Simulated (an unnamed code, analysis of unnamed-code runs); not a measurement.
## Migration in Ba2ZnF6 (I4/mmm): V_F hop (2.9 Å), charge 0

Aim: the barrier of one jump in Ba2ZnF6 (I4/mmm) at charge 0: V_F hop (2.9 Å). The model is a cell of 36 host atoms with 1 F taken out; F is the atom that moves.

Main program and level: unnamed code; plane-wave PAW DFT, PBEsol; nudged elastic band between two relaxed defect structures.

Report form: the programs' logs are mostly left out.

## (1) Starting point

The cell holds 35 atoms: 8 Ba, 4 Zn and 23 F. Cell: a = 8.214 Å, b = 8.214 Å, c = 8.445 Å, α = 104.1°, β = 104.1°, γ = 90.0°. It derives from Ba2ZnF6 (space group I4/mmm). Nearest the centre at fractional (0.657, 0.532, 0.629): F25 at 1.45 Å, Ba19 at 2.36 Å, Ba1 at 2.36 Å, F34 at 2.51 Å, F17 at 2.51 Å, Ba29 at 2.79 Å, Zn30 at 3.11 Å, F32 at 3.11 Å.

The cell's shortest repeat is 8.2 Å.

## (2) Relaxation of the start point, charge 0

The ends come first: from an unrelaxed start the top is counted from too high an energy, and the barrier comes out too low. Small random displacements break the symmetry of the ideal sites, so that the defect can distort if it gains by it. The cell holds an odd number of electrons, so the run is spin-polarised with the moment held at 1 μB.

Input file q0_M1.start/input.yaml:

```yaml
crystal:
  lattice:
    - [0.0, -8.21403502, 0.0]
    - [8.21403502, 0.0, 0.0]
    - [-2.05350875, 2.05350875, 7.92981408]
  atoms:
    - { symbol: Ba, position: [0.4244274, 0.4244274, 0.69770961] }
    - { symbol: Ba, position: [0.0755726, 0.0755726, 0.30229039] }
    - { symbol: Zn, position: [0.25, 0.25, 0.0] }
    - { symbol: F, position: [0.31114189, 0.31114189, 0.24456755] }
    - { symbol: F, position: [0.18885811, 0.18885811, 0.75543245] }
    - { symbol: F, position: [0.25, 0.0, 0.0] }
    - { symbol: F, position: [0.125, 0.375, 0.5] }
    - { symbol: F, position: [0.375, 0.125, 0.5] }
[... 23 atom lines left out ...]
    - { symbol: F, position: [0.75, 0.5, 0.0] }
    - { symbol: F, position: [0.625, 0.875, 0.5] }
    - { symbol: F, position: [0.875, 0.625, 0.5] }
    - { symbol: F, position: [0.5, 0.75, 0.0] }
basis:
  ecutwfc: 420
  xc_grid: 2
hamiltonian:
  xc: pbesol
kpoints:
  mp_grid: { grid: [1, 1, 1] }
magnetization:
  spin_polarized: true
  initial_magnetization: 1
  spin_locking: { lock_magnetization: hard }
scf:
  occupations: { method: fixed }
  max_iter: 100
output:
  forces: true
relax:
  f_tol: 0.02
  max_steps: 70
  random_displacement: { amplitude: 0.03, seed: 9472 }
```

The run is started by

```console
dft run input.yaml --threads 4 --pin off --max-ram 7536MiB --backend cpu --events-out ev --progress --plain --runs-dir out
```

It took 80 s on 4 threads of Intel Xeon Platinum 8259CL at 2.50GHz (Skylake/Cascade Lake), shared host; peak memory 0.96 GiB.

Step by step:

| step | energy less that of the first step (eV) | largest force component (eV/Å) |
| --- | --- | --- |
| 1 | 0.0000 | 0.4388 |
| 2 | 0.1560 | 0.9535 |
| 3 | -0.2130 | 0.2154 |
| 4 | -0.2586 | 0.0611 |
| 5 | -0.3159 | 0.1841 |
| 6 | -0.3807 | 0.2755 |
| 7 | -0.4871 | 0.0495 |
| 8 | -0.4871 | 0.0495 |
| 9 | -0.5086 | 0.0363 |
| 10 | -0.5078 | 0.0561 |
| 11 | -0.5116 | 0.0065 |
| 12 | -0.5113 | 0.0311 |
| 13 | -0.5118 | 0.0275 |
| 14 | -0.5120 | 0.0010 |

Relaxation steps 2, 10, 12 were tried and not accepted.

The atoms that moved most (Å, from the sites as typed, ahead of the random displacement, the mean shift of all atoms taken out):

| atom | dx | dy | dz | length |
| --- | --- | --- | --- | --- |
| F35 | 0.504 | 0.049 | 0.033 | 0.507 |
| F32 | -0.039 | 0.483 | -0.115 | 0.499 |
| F24 | 0.052 | -0.473 | 0.054 | 0.479 |
| F18 | -0.467 | -0.048 | -0.062 | 0.474 |
| F15 | -0.014 | -0.472 | 0.026 | 0.473 |
| F27 | -0.464 | 0.009 | -0.073 | 0.470 |
| F9 | 0.459 | -0.019 | 0.089 | 0.468 |
| F6 | 0.017 | 0.461 | -0.028 | 0.462 |

Final coordinates:

```xyz
35
Lattice="0.0000 -8.2140 0.0000 8.2140 0.0000 0.0000 -2.0535 2.0535 7.9298" Properties=species:S:1:pos:R:3 pbc="T T T"
Ba    2.0151   -1.9973    5.5331
Ba   -0.0108   -0.0049    2.3442
Zn    2.0620   -2.0603    0.0224
F     2.0192   -2.1367    1.9430
F     0.0356    0.0493    6.0110
F     0.0185   -1.5902   -0.0315
F     2.0402    0.0198    3.9120
F    -0.0028   -2.0509    3.9629
F     2.5146   -0.0161    0.0857
Ba    6.1868   -1.9985    5.5441
Ba    4.1331    0.0229    2.4193
Zn    6.1571   -2.0568   -0.0029
F     6.1658   -2.0131    1.9326
F     4.0831   -0.0537    5.9942
F     4.0947   -2.5231    0.0226
F     6.1845    0.0171    3.9612
F     4.1019   -2.0755    4.0154
F     5.6952   -0.0452   -0.0650
Ba    2.0081   -6.1975    5.5480
Ba    0.0066   -4.1086    2.4131
Zn    2.0652   -6.1521   -0.0034
F     2.1358   -6.0621    1.9283
F    -0.0422   -4.1952    5.9964
F     0.0535   -6.6315    0.0505
F     2.0977   -4.1126    4.0633
F    -0.0118   -6.1657    3.9114
F     1.5910   -4.0956   -0.0762
Ba    6.2147   -6.1790    5.5622
Ba    4.1172   -4.1204    2.4039
Zn    6.1635   -6.1453   -0.1616
F     6.0706   -6.1697    1.8140
F     4.0703   -5.6746   -0.1184
F     6.1256   -4.0964    4.0251
F     4.1284   -6.1272    4.0663
F     6.6659   -4.0558    0.0303
```

Neighbours of F25 at the end:

| atom | distance (Å) |
| --- | --- |
| Ba19 | 2.561 |
| Ba1 | 2.577 |
| Ba29 | 2.614 |
| Ba20 | 2.664 |
| F17 | 2.858 |
| F34 | 2.861 |
| F23 | 2.885 |
| F22 | 2.891 |
| F4 | 2.899 |
| F8 | 2.945 |
| F26 | 2.948 |

Read from the output:

```
free energy                                                                                       : -78486.3041 eV
total moment                                                                                      : 1 μB
integral of the absolute spin density                                                             : 1.049 μB
spin contamination                                                                                : 0.001769
r.m.s. move of the farther half of the atoms                                                      : 0.2587 Å
largest move from the ideal geometry of this structure, a common shift of the far atoms taken out : 0.5291 Å
```

The relaxation gained 0.512 eV and ended with a largest force component of 0.0010 eV/Å.

## (3) Relaxation of the end point, charge 0

The end point is relaxed in the same cell and settings, so that the two energies compare. Atoms more than 3.2 Å from the middle of the hop start where the first relaxation left them, the nearer ones on or close to their ideal places, with small random displacements.

Input file q0_M1.end/input.yaml:

```yaml
crystal:
  lattice:
    - [0.0, -8.21403502, 0.0]
    - [8.21403502, 0.0, 0.0]
    - [-2.05350875, 2.05350875, 7.92981408]
  atoms:
    - { symbol: Ba, position: [0.4244274, 0.4244274, 0.69770961] }
    - { symbol: Ba, position: [0.07181709, 0.07255317, 0.2964508] }
[... 14 atom lines left out ...]
    - { symbol: F, position: [0.375, 0.625, 0.5] }
    - { symbol: F, position: [0.000767, 0.6912559, -0.00736322] }
    - { symbol: Ba, position: [0.9244274, 0.4244274, 0.69770961] }
[... 2 atom lines left out ...]
    - { symbol: F, position: [0.79612939, 0.32076924, 0.24400419] }
    - { symbol: F, position: [0.69709882, 0.18387391, 0.7570125] }
[... 1 atom line left out ...]
    - { symbol: F, position: [0.689682, 0.689682, 0.758728] }
[... 3 atom lines left out ...]
    - { symbol: Ba, position: [0.5755726, 0.5755726, 0.30229039] }
    - { symbol: Zn, position: [0.75, 0.75, 0.0] }
[... 1 atom line left out ...]
    - { symbol: F, position: [0.75, 0.5, 0.0] }
    - { symbol: F, position: [0.62292317, 0.87260915, 0.50841703] }
    - { symbol: F, position: [0.875, 0.625, 0.5] }
    - { symbol: F, position: [0.492044, 0.81244356, 0.00465605] }
basis:
  ecutwfc: 420
  xc_grid: 2
hamiltonian:
  xc: pbesol
kpoints:
  mp_grid: { grid: [1, 1, 1] }
magnetization:
  spin_polarized: true
  initial_magnetization: 1
  spin_locking: { lock_magnetization: hard }
scf:
  occupations: { method: fixed }
  max_iter: 100
output:
  forces: true
relax:
  f_tol: 0.02
  max_steps: 70
  random_displacement: { amplitude: 0.01, seed: 9472 }
```

It took 36 s on 4 threads; peak memory 0.95 GiB.

The steps of the relaxation:

| step | energy less that of the first step (eV) | largest force component (eV/Å) |
| --- | --- | --- |
| 1 | 0.0000 | 1.2493 |
| 2 | -0.1482 | 0.9360 |
| 3 | -0.5157 | 0.2519 |
| 4 | -0.6127 | 0.0992 |
| 5 | -0.6394 | 0.0420 |
| 6 | -0.6417 | 0.0083 |

The atoms that moved most (Å, from the sites as typed, ahead of the random displacement):

| atom | dx | dy | dz | length |
| --- | --- | --- | --- | --- |
| F32 | 0.011 | 0.449 | 0.199 | 0.492 |
| F23 | 0.427 | -0.085 | -0.020 | 0.436 |
| F4 | -0.017 | -0.368 | 0.035 | 0.370 |
| F9 | -0.178 | 0.004 | 0.323 | 0.368 |
| F25 | -0.351 | 0.035 | -0.091 | 0.365 |
| F22 | -0.174 | 0.293 | 0.024 | 0.342 |
| F24 | -0.051 | 0.093 | -0.311 | 0.328 |
| F27 | 0.109 | -0.022 | -0.296 | 0.316 |

Neighbours of F25 at the end:

| atom | distance (Å) |
| --- | --- |
| Zn30 | 1.987 |
| Ba1 | 2.729 |
| Ba19 | 2.762 |
| F17 | 2.806 |
| F32 | 2.808 |
| F18 | 2.877 |
| F34 | 2.879 |
| F35 | 2.945 |
| F24 | 3.001 |

Numbers from this step:

```yaml
free_energy: -78485.9176 eV
total_moment: 1 μB
integral_of_the_absolute_spin_density: 1.073 μB
spin_contamination: 6.21e-4
r_m_s_move_of_the_farther_half_of_the_atoms: 0.2626 Å
largest_move_from_the_ideal_geometry_of_this_structure_a_common_shift_of_the_far_atoms_taken_out: 0.5188 Å
```

The relaxation gained 0.642 eV and ended with a largest force component of 0.0083 eV/Å. The end lies 0.387 eV above the start.

## (4) Nudged elastic band, charge 0

5 movable images are laid between the ends on a pair-potential path, which keeps atoms from colliding in the first guess. Each image feels the true force across the path and a spring force along it. The highest image is set to climb to the top of the path.

This step: plane-wave PAW DFT, PBEsol; nudged elastic band between two relaxed defect structures.

Input file q0_M1.neb/input.yaml:

```yaml
crystal:
  lattice:
    - [0.0, -8.21403502, 0.0]
    - [8.21403502, 0.0, 0.0]
    - [-2.05350875, 2.05350875, 7.92981408]
  atoms:
    - { symbol: Ba, position: [0.41760313, 0.41975972, 0.6977616] }
    - { symbol: Ba, position: [0.07449817, 0.07259311, 0.29561953] }
    - { symbol: Zn, position: [0.25153166, 0.25173652, 0.00282] }
    - { symbol: F, position: [0.32137718, 0.30707959, 0.24501955] }
    - { symbol: F, position: [0.18350779, 0.19383547, 0.75802111] }
    - { symbol: F, position: [0.19260212, 0.00126272, -0.00397127] }
    - { symbol: F, position: [0.12092874, 0.37170831, 0.49333288] }
    - { symbol: F, position: [0.3746192, 0.12459771, 0.49975297] }
    - { symbol: F, position: [0.00466551, 0.30884149, 0.01081015] }
    - { symbol: Ba, position: [0.41809562, 0.92798052, 0.69915065] }
    - { symbol: Ba, position: [0.0734795, 0.57944364, 0.30508655] }
    - { symbol: Zn, position: [0.25030802, 0.74949547, -0.00036568] }
    - { symbol: F, position: [0.30600472, 0.81156858, 0.24371044] }
    - { symbol: F, position: [0.19550971, 0.68606758, 0.75590754] }
    - { symbol: F, position: [0.30788121, 0.49920746, 0.00284786] }
    - { symbol: F, position: [0.12280074, 0.87780199, 0.49953258] }
    - { symbol: F, position: [0.37926931, 0.62596433, 0.50636422] }
    - { symbol: F, position: [0.00344807, 0.69129584, -0.00819449] }
    - { symbol: Ba, position: [0.92941137, 0.41938055, 0.69964143] }
    - { symbol: Ba, position: [0.57626463, 0.07687945, 0.30430306] }
    - { symbol: Zn, position: [0.74887064, 0.25131468, -0.00043395] }
    - { symbol: F, position: [0.79881046, 0.32080917, 0.24317292] }
    - { symbol: F, position: [0.6997799, 0.18391384, 0.75618124] }
    - { symbol: F, position: [0.80893526, 0.00810138, 0.00637367] }
    - { symbol: F, position: [0.62878036, 0.38348465, 0.5124119] }
    - { symbol: F, position: [0.87394477, 0.12187328, 0.49325619] }
    - { symbol: F, position: [0.49620096, 0.19129373, -0.00961374] }
    - { symbol: Ba, position: [0.92760077, 0.93195514, 0.7014303] }
    - { symbol: Ba, position: [0.57741354, 0.57703178, 0.30314722] }
    - { symbol: Zn, position: [0.74305001, 0.74527042, -0.0203733] }
    - { symbol: F, position: [0.80830671, 0.79624514, 0.22875889] }
    - { symbol: F, position: [0.68710662, 0.49179835, -0.01492618] }
    - { symbol: F, position: [0.62560424, 0.87264909, 0.50758576] }
    - { symbol: F, position: [0.8741422, 0.6308018, 0.51278942] }
    - { symbol: F, position: [0.49472508, 0.8124835, 0.00382478] }
basis:
  ecutwfc: 420
  xc_grid: 2
hamiltonian:
  xc: pbesol
kpoints:
  mp_grid: { grid: [1, 1, 1] }
magnetization:
  spin_polarized: true
  initial_magnetization: 1
  spin_locking: { lock_magnetization: hard }
scf:
  occupations: { method: fixed }
  max_iter: 100
output:
  forces: true
neb:
  images: 5
  f_tol: 0.05
  climbing: true
  initial_path: idpp
  max_iterations: 45
  order_check: false
  optimiser: lbfgs
  final_atoms:
    - { symbol: Ba, position: [0.4236867, 0.4204998, 0.71175387] }
    - { symbol: Ba, position: [0.07718364, 0.07794475, 0.30155536] }
[... 14 atom lines left out ...]
    - { symbol: F, position: [0.38047203, 0.61247991, 0.50041321] }
    - { symbol: F, position: [0.00136012, 0.69183197, -0.0032535] }
    - { symbol: Ba, position: [0.938092, 0.42880014, 0.70189161] }
[... 2 atom lines left out ...]
    - { symbol: F, position: [0.76352958, 0.29923637, 0.24718578] }
    - { symbol: F, position: [0.70913646, 0.23415252, 0.75469891] }
[... 1 atom line left out ...]
    - { symbol: F, position: [0.68489308, 0.6429254, 0.74743406] }
[... 3 atom lines left out ...]
    - { symbol: Ba, position: [0.57476379, 0.57861955, 0.29742019] }
    - { symbol: Zn, position: [0.75130444, 0.74578613, -0.00562849] }
[... 1 atom line left out ...]
    - { symbol: F, position: [0.70391755, 0.50657902, 0.02529516] }
    - { symbol: F, position: [0.62962151, 0.87432985, 0.50776963] }
    - { symbol: F, position: [0.87274942, 0.6219791, 0.49704864] }
    - { symbol: F, position: [0.50055386, 0.80229394, -0.00254728] }
```

Elapsed: 8.4 min, on 4 threads; peak memory 1.7 GiB.

Images along the path:

| image | path (Å) | energy (eV) | F25: x, y, z (Å) |
| --- | --- | --- | --- |
| 0 | 0.000 | 0.0000 | 2.098, -4.113, 4.063 |
| 1 | 0.560 | 0.0414 | 2.202, -4.106, 4.189 |
| 2 | 1.119 | 0.2558 | 2.560, -4.104, 4.518 |
| 3 | 1.678 | 0.4932 | 2.938, -4.101, 4.908 |
| 4 | 2.237 | 0.6197 | 3.250, -4.100, 5.361 |
| 5 | 2.708 | 0.4871 | 3.485, -4.103, 5.733 |
| 6 | 3.178 | 0.3866 | 3.746, -4.091, 5.927 |

Numbers from this step:

| Quantity | Value |
| --- | --- |
| free energy | -78485.6844 eV |
| total moment | 1 μB |
| integral of the absolute spin density | 1.066 μB |
| spin contamination | 0.001322 |
| barrier forward | 0.6197 eV |
| barrier backward | 0.2332 eV |
| end less start | 0.3866 eV |
| hop length | 2.488 Å |

Track of the atom that was set to move:

| image | x (Å) | y (Å) | z (Å) | nearest neighbour | distance (Å) |
| --- | --- | --- | --- | --- | --- |
| 0 | 2.098 | -4.113 | 4.063 | Ba | 2.561 |
| 1 | 2.202 | -4.106 | 4.189 | Ba | 2.525 |
| 2 | 2.56 | -4.104 | 4.518 | Ba | 2.457 |
| 3 | 2.938 | -4.101 | 4.908 | Ba | 2.447 |
| 4 | 3.25 | -4.1 | 5.361 | Ba | 2.491 |
| 5 | 3.485 | -4.103 | 5.733 | Zn | 2.136 |
| 6 | 3.746 | -4.091 | 5.927 | Zn | 1.987 |

The band met its tolerance of 0.05 eV/Å after 16 iterations, with image 4 on top (the start counts as 0). F25, which moves farthest between the ends, has 4 Ba at 2.56 to 2.66 Å and 6 F at 2.86 to 2.94 Å nearest at the start and 2 Ba at 2.49 Å, 1 Zn at 2.56 Å and 2 F at 2.67 Å at the top.

## (5) Summary of results

| Quantity | Value |
| --- | --- |
| barrier forward | 0.62 eV |
| barrier backward | 0.23 eV |
| end less start | 0.39 eV |
| hop length | 2.49 Å |
| band iterations, as the log counts them | 16 |

**Reading.** The top of the band lies 0.62 eV above the start and 0.23 eV above the end. In the end relaxations the farther half of the atoms moved by 0.26 Å r.m.s. or more, so the host itself may distort at this sampling, and part of the barrier may belong to that. The ends differ by 0.39 eV, so they aren't like places or like states; the smaller barrier is only the way out of the higher one. The order of the top as a saddle was not checked for all atoms, so a bent path could be lower. What this leaves open: sampling at the zone centre alone can move energies of charged and open-shell states by tenths of an eV or more in cells of this size; periodic copies of the defect are only 8.2 Å apart; PBEsol makes the gap too small and tends to spread out bound carriers; spin–orbit coupling, which can matter with heavy atoms, is left out.

[Logs are printed without paths, hosts, clocks, repeated set-up lines and the standing remarks that a program may print on its own settings, such as how far it seeks lower states.]

[Hosts, paths, dates, database ids (printed as entryN), source tags and the programs' standing remarks are cut or masked in the printed files.]
